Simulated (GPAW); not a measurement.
# A GW chain in GPAW: CaF2 (Fluorite)

Wanted: ground state, empty states, screening and self-energy for CaF2 (Fluorite).

Program: GPAW 26.7.0. Level of theory: LDA and many-body steps on it, plane waves. Results are calculated unless marked as measured.

This is a report of a sequence of runs, with most program output left out.

### 1. The structure

The structure is cubic, space group Fm-3m (No. 225). The conventional cell has a = 5.462 Å, b = 5.462 Å, c = 5.462 Å, α = 90.00°, β = 90.00°, γ = 90.00°. Nearest to Ca lie 8 F at 2.37 Å. Nearest to F lie 4 Ca at 2.37 Å. Farther neighbours and most contacts between anions are not listed.

Structure file:

```cif
data_structure
_symmetry_space_group_name_H-M 'P 1'
_symmetry_Int_Tables_number 1
_cell_length_a 3.8622
_cell_length_b 3.8622
_cell_length_c 3.8622
_cell_angle_alpha 60.000
_cell_angle_beta 60.000
_cell_angle_gamma 60.000
_cell_volume 40.74
loop_
_atom_site_label
_atom_site_type_symbol
_atom_site_fract_x
_atom_site_fract_y
_atom_site_fract_z
_atom_site_occupancy
Ca1 Ca 0.00000 0.00000 0.00000 1
F2 F 0.25000 0.25000 0.25000 1
F3 F 0.75000 0.75000 0.75000 1
```

The cell and positions come from the Crystallography Open Database and are kept as given unless a step says otherwise.

### 2. Ground state

This step: GPAW 26.7.0; DFT, LDA, plane waves, PAW.

The ground-state density comes first.

run.py

```python
import json
import numpy as np
from gpaw.mpi import world
from ase import Atoms
from gpaw import GPAW, PW, FermiDirac

atoms = Atoms(['Ca', 'F', 'F'],
    cell=[[0.0000000000, 2.7310000000, 2.7310000000],
      [2.7310000000, 0.0000000000, 2.7310000000],
      [2.7310000000, 2.7310000000, 0.0000000000]],
    scaled_positions=[[0.0000000000, 0.0000000000, 0.0000000000],
      [0.2500000000, 0.2500000000, 0.2500000000],
      [0.7500000000, 0.7500000000, 0.7500000000]],
    pbc=(True, True, True))
calc = GPAW(mode=PW(600),
    xc='LDA',
    kpts={'size': (8, 8, 8), 'gamma': True},
    occupations=FermiDirac(0.001),
    nbands=-7,
    convergence={'density': 1e-6, 'bands': -3},
    maxiter=100,
    txt='gs.txt')
atoms.calc = calc
res = {'energy': atoms.get_potential_energy()}
kpts = calc.get_ibz_k_points()
res['kpts'] = kpts
res['eigenvalues'] = [calc.get_eigenvalues(kpt=k) for k in range(len(kpts))]
res['n_electrons'] = calc.get_number_of_electrons()
calc.write('gs.gpw')

if world.rank == 0:
    with open('result.json', 'w') as f:
        json.dump(res, f, default=lambda x: x.tolist())
```

Command:

```bash
$ mpirun -n 8 gpaw python run.py
```

Elapsed: 4 s, on 8 MPI ranks of AMD EPYC 9R45, shared host; peak memory 1.2 GiB; 30 s of CPU time.

This step gave:

```
total energy               : -18.93 eV
gap                        : 6.897 eV
k of the valence top       : 0.5, 0.5, 0
k of the conduction bottom : 0, 0, 0
least direct gap           : 7.159 eV
```

The gap is indirect, with the least direct gap 0.26 eV higher.

### 3. Bands along the symmetry lines

Levels along a band path, at the cheap level, show where the edges lie and whether the meshes to come will hold them.

run.py

```python
import json
import numpy as np
from gpaw.mpi import world
from gpaw import GPAW

path = [[0.000000, 0.000000, 0.000000],
    [0.062500, 0.000000, 0.062500],
    [0.125000, 0.000000, 0.125000],
    [0.187500, 0.000000, 0.187500],
    [0.250000, 0.000000, 0.250000],
    [0.312500, 0.000000, 0.312500],
    [0.375000, 0.000000, 0.375000],
    [0.437500, 0.000000, 0.437500],
    [0.500000, 0.000000, 0.500000],
    [0.515625, 0.031250, 0.515625],
    [0.531250, 0.062500, 0.531250],
    [0.546875, 0.093750, 0.546875],
    [0.562500, 0.125000, 0.562500],
    [0.578125, 0.156250, 0.578125],
    [0.593750, 0.187500, 0.593750],
    [0.609375, 0.218750, 0.609375],
    [0.625000, 0.250000, 0.625000],
    [0.375000, 0.375000, 0.750000],
    [0.328125, 0.328125, 0.656250],
    [0.281250, 0.281250, 0.562500],
    [0.234375, 0.234375, 0.468750],
    [0.187500, 0.187500, 0.375000],
    [0.140625, 0.140625, 0.281250],
    [0.093750, 0.093750, 0.187500],
    [0.046875, 0.046875, 0.093750],
    [0.000000, 0.000000, 0.000000],
    [0.062500, 0.062500, 0.062500],
    [0.125000, 0.125000, 0.125000],
    [0.187500, 0.187500, 0.187500],
    [0.250000, 0.250000, 0.250000],
    [0.312500, 0.312500, 0.312500],
    [0.375000, 0.375000, 0.375000],
    [0.437500, 0.437500, 0.437500],
    [0.500000, 0.500000, 0.500000],
    [0.500000, 0.468750, 0.531250],
    [0.500000, 0.437500, 0.562500],
    [0.500000, 0.406250, 0.593750],
    [0.500000, 0.375000, 0.625000],
    [0.500000, 0.343750, 0.656250],
    [0.500000, 0.312500, 0.687500],
    [0.500000, 0.281250, 0.718750],
    [0.500000, 0.250000, 0.750000],
    [0.500000, 0.218750, 0.718750],
    [0.500000, 0.187500, 0.687500],
    [0.500000, 0.156250, 0.656250],
    [0.500000, 0.125000, 0.625000],
    [0.500000, 0.093750, 0.593750],
    [0.500000, 0.062500, 0.562500],
    [0.500000, 0.031250, 0.531250],
    [0.500000, 0.000000, 0.500000]]
calc = GPAW('gs.gpw').fixed_density(kpts=path,
    symmetry='off',
    nbands=22,
    convergence={'bands': 18},
    txt='bands.txt')
res = {}
kpts = calc.get_ibz_k_points()
res['kpts'] = kpts
res['eigenvalues'] = [calc.get_eigenvalues(kpt=k) for k in range(len(kpts))]
res['n_electrons'] = calc.get_number_of_electrons()

if world.rank == 0:
    with open('result.json', 'w') as f:
        json.dump(res, f, default=lambda x: x.tolist())
```

Command:

```bash
$ mpirun -n 8 gpaw python run.py
```

Run time: 4.1 s. Hardware: 8 MPI ranks; peak memory 1.4 GiB.

Numbers from this step:

| Quantity | Value |
| --- | --- |
| gap | 6.897 eV |
| k of the valence top | 0.5, 0, 0.5 |
| k of the conduction bottom | 0, 0, 0 |
| least direct gap | 7.159 eV |

The gap is 6.897 eV, as in the run before at this level.

The electronic bands at the labelled points (eV, zero at the top of the highest filled band):

```csv
point,band 9,band 10,band 11,band 12,band 13,band 14,band 15,band 16
Γ,-2.16,-0.26,-0.26,-0.26,6.90,9.01,9.01,11.13
halfway,-1.68,-1.17,-0.26,-0.26,8.34,9.19,9.45,10.39
X,-1.69,-0.37,-0.37,0.00,7.88,9.39,9.97,10.77
halfway,-1.65,-0.44,-0.38,-0.02,7.95,9.44,9.88,10.53
U,-1.54,-0.65,-0.45,-0.10,8.14,9.58,9.68,10.21
jump to K,-1.54,-0.65,-0.45,-0.10,8.14,9.58,9.68,10.21
halfway,-1.38,-1.23,-0.83,-0.23,8.48,9.11,9.37,10.46
Γ,-2.16,-0.26,-0.26,-0.26,6.90,9.01,9.01,11.13
halfway,-1.72,-0.85,-0.52,-0.52,8.23,9.13,9.13,10.73
L,-1.33,-1.28,-0.86,-0.86,9.23,9.23,9.62,10.30
halfway,-1.31,-0.99,-0.51,-0.44,8.49,9.41,9.72,10.17
W,-1.07,-1.07,-0.28,-0.09,8.21,9.61,9.80,9.80
halfway,-1.52,-0.58,-0.33,-0.04,8.02,9.49,9.81,10.34
X,-1.69,-0.37,-0.37,0.00,7.88,9.39,9.97,10.77
```

### 4. Empty states on the mesh, 6×6×6 mesh, 224 bands

The sums over transitions need many empty states on a uniform mesh; this step solves for them.

run.py

```python
import json
import numpy as np
from gpaw.mpi import world
from gpaw import GPAW

calc = GPAW('gs.gpw').fixed_density(kpts={'size': (6, 6, 6), 'gamma': True},
    parallel={'domain': 1, 'band': 1},
    txt='nscf.txt')
calc.diagonalize_full_hamiltonian(nbands=224)
calc.write('full.gpw', mode='all')
res = {}
kpts = calc.get_ibz_k_points()
res['kpts'] = kpts
res['eigenvalues'] = [calc.get_eigenvalues(kpt=k) for k in range(len(kpts))]
res['n_electrons'] = calc.get_number_of_electrons()

if world.rank == 0:
    with open('result.json', 'w') as f:
        json.dump(res, f, default=lambda x: x.tolist())
```

Command:

```bash
$ mpirun -n 8 gpaw python run.py
```

The job ended after 6.3 s (8 MPI ranks; peak memory 2.2 GiB; 48 s of CPU time).

Numbers from this step:

* gap: 6.897 eV
* k of the valence top: 0.5, 0.5, 0
* k of the conduction bottom: 0, 0, 0
* least direct gap: 7.159 eV
* k points computed: 16
* lowest point of the top converged band, above the valence top: 166.8055 eV

On this mesh the gap is 6.897 eV.

### 5. Screening and self-energy, 6×6×6 mesh, 214 bands, screening to 175 eV

Now the one-shot GW correction: screening in the RPA, then the self-energy of the levels asked for.

This step: G0W0 on LDA, plane waves, PAW.

run.py

```python
import json
import numpy as np
from gpaw.mpi import world
from gpaw.response.g0w0 import G0W0

gw = G0W0('full.gpw',
    filename='gw',
    kpts=[0, 12],
    bands=(10, 14),
    ecut=175,
    nbands=214,
    integrate_gamma='WS',
    ppa=True)
gw.calculate()
res = {mode: {k: v for k, v in r.items() if k != 'sigma_eskwn'}
       for mode, r in gw.all_results.items()}

if world.rank == 0:
    with open('result.json', 'w') as f:
        json.dump(res, f, default=lambda x: x.tolist())
```

Command:

```bash
$ mpirun -n 8 gpaw python run.py
```

Wall time 1.9 min (8 MPI ranks); peak memory 2.5 GiB.

Numbers from this step:

```
G0W0 gap on the points computed              : 10.38 eV
least direct G0W0 gap on the computed points : 10.69 eV
Z at the valence top                         : 0.8025
Z at the conduction bottom                   : 0.8864
starting gap on the mesh                     : 6.897 eV
k of the valence top                         : 0.5, 0.5, 0
k of the conduction bottom                   : 0, 0, 0
```

The gap on the mesh goes from 6.90 eV to 10.38 eV, a correction of +3.48 eV.

Limits: finite bands, cutoff and mesh. v1 is the top filled band, c1 the lowest empty one. The levels before and after the correction (eV, zero at the valence-band top of each column):

```csv
,conduction bottom,valence top
Kohn-Sham,6.90,0.00
G0W0,10.38,0.00
```

```csv
,level,energy (eV)
Kohn-Sham,Γ v2-v1,-0.262
Kohn-Sham,Γ c1,6.897
Kohn-Sham,Γ c2,9.013
Kohn-Sham,(0.5 0.5 0) v2,-0.366
Kohn-Sham,(0.5 0.5 0) v1,0.000
Kohn-Sham,(0.5 0.5 0) c1,7.875
Kohn-Sham,(0.5 0.5 0) c2,9.392
G0W0,Γ v2-v1,-0.309
G0W0,Γ c1,10.381
G0W0,Γ c2,14.565
G0W0,(0.5 0.5 0) v2,-0.386
G0W0,(0.5 0.5 0) v1,0.000
G0W0,(0.5 0.5 0) c1,12.588
G0W0,(0.5 0.5 0) c2,14.965
```

### 6. Where the time went

Times are wall times on 8 MPI ranks of AMD EPYC 9R45, shared host, good to a factor of about two.

```csv
step,time,share,memory (GiB)
ground state,4 s,3 %,1.2
bands along the symmetry lines,4.1 s,3 %,1.4
empty states on the mesh,6.3 s,5 %,2.2
screening and self-energy,1.9 min,89 %,2.5
```

### 7. What came out

```yaml
lda_gap: 6.90 eV, indirect
g0w0_gap_on_the_mesh: 10.38 eV
gw_settings: 6×6×6 mesh, 214 bands, screening to 175 eV, Godby-Needs plasmon pole
known_limits: not at the basis limit
```

What this shows: G0W0 moves the gap on the mesh from 6.90 eV to 10.38 eV (+3.48 eV), with Z of 0.80 and 0.89 at the edges. Only 2 of the mesh's irreducible points were corrected, so a valley elsewhere could overtake. The dearest step here is «screening and self-energy». Bands and cutoff are finite, so the gap is not at the basis limit. The miss can reach some tenths of an eV and take either sign; the mesh is an error of its own. These stock PAW sets were not made for GW. In the G0W0 run levels were corrected at 2 k points alone, so a gap called «on the mesh» is the least over those, and an edge elsewhere would be missed.

[Paths, hosts, dates, memory and timing lines, banners, echoed tables and standing remarks are left out of the program output.]

[Logs are printed without paths, hosts, clocks, repeated set-up lines and the standing remarks that a program may print on its own settings, such as how far it seeks lower states.]

[Runs of the session that timed out or met a known fault of the program may be left out.]

[Hosts, paths, dates, database ids (printed as entryN), source tags and the programs' standing remarks are cut or masked in the printed files.]
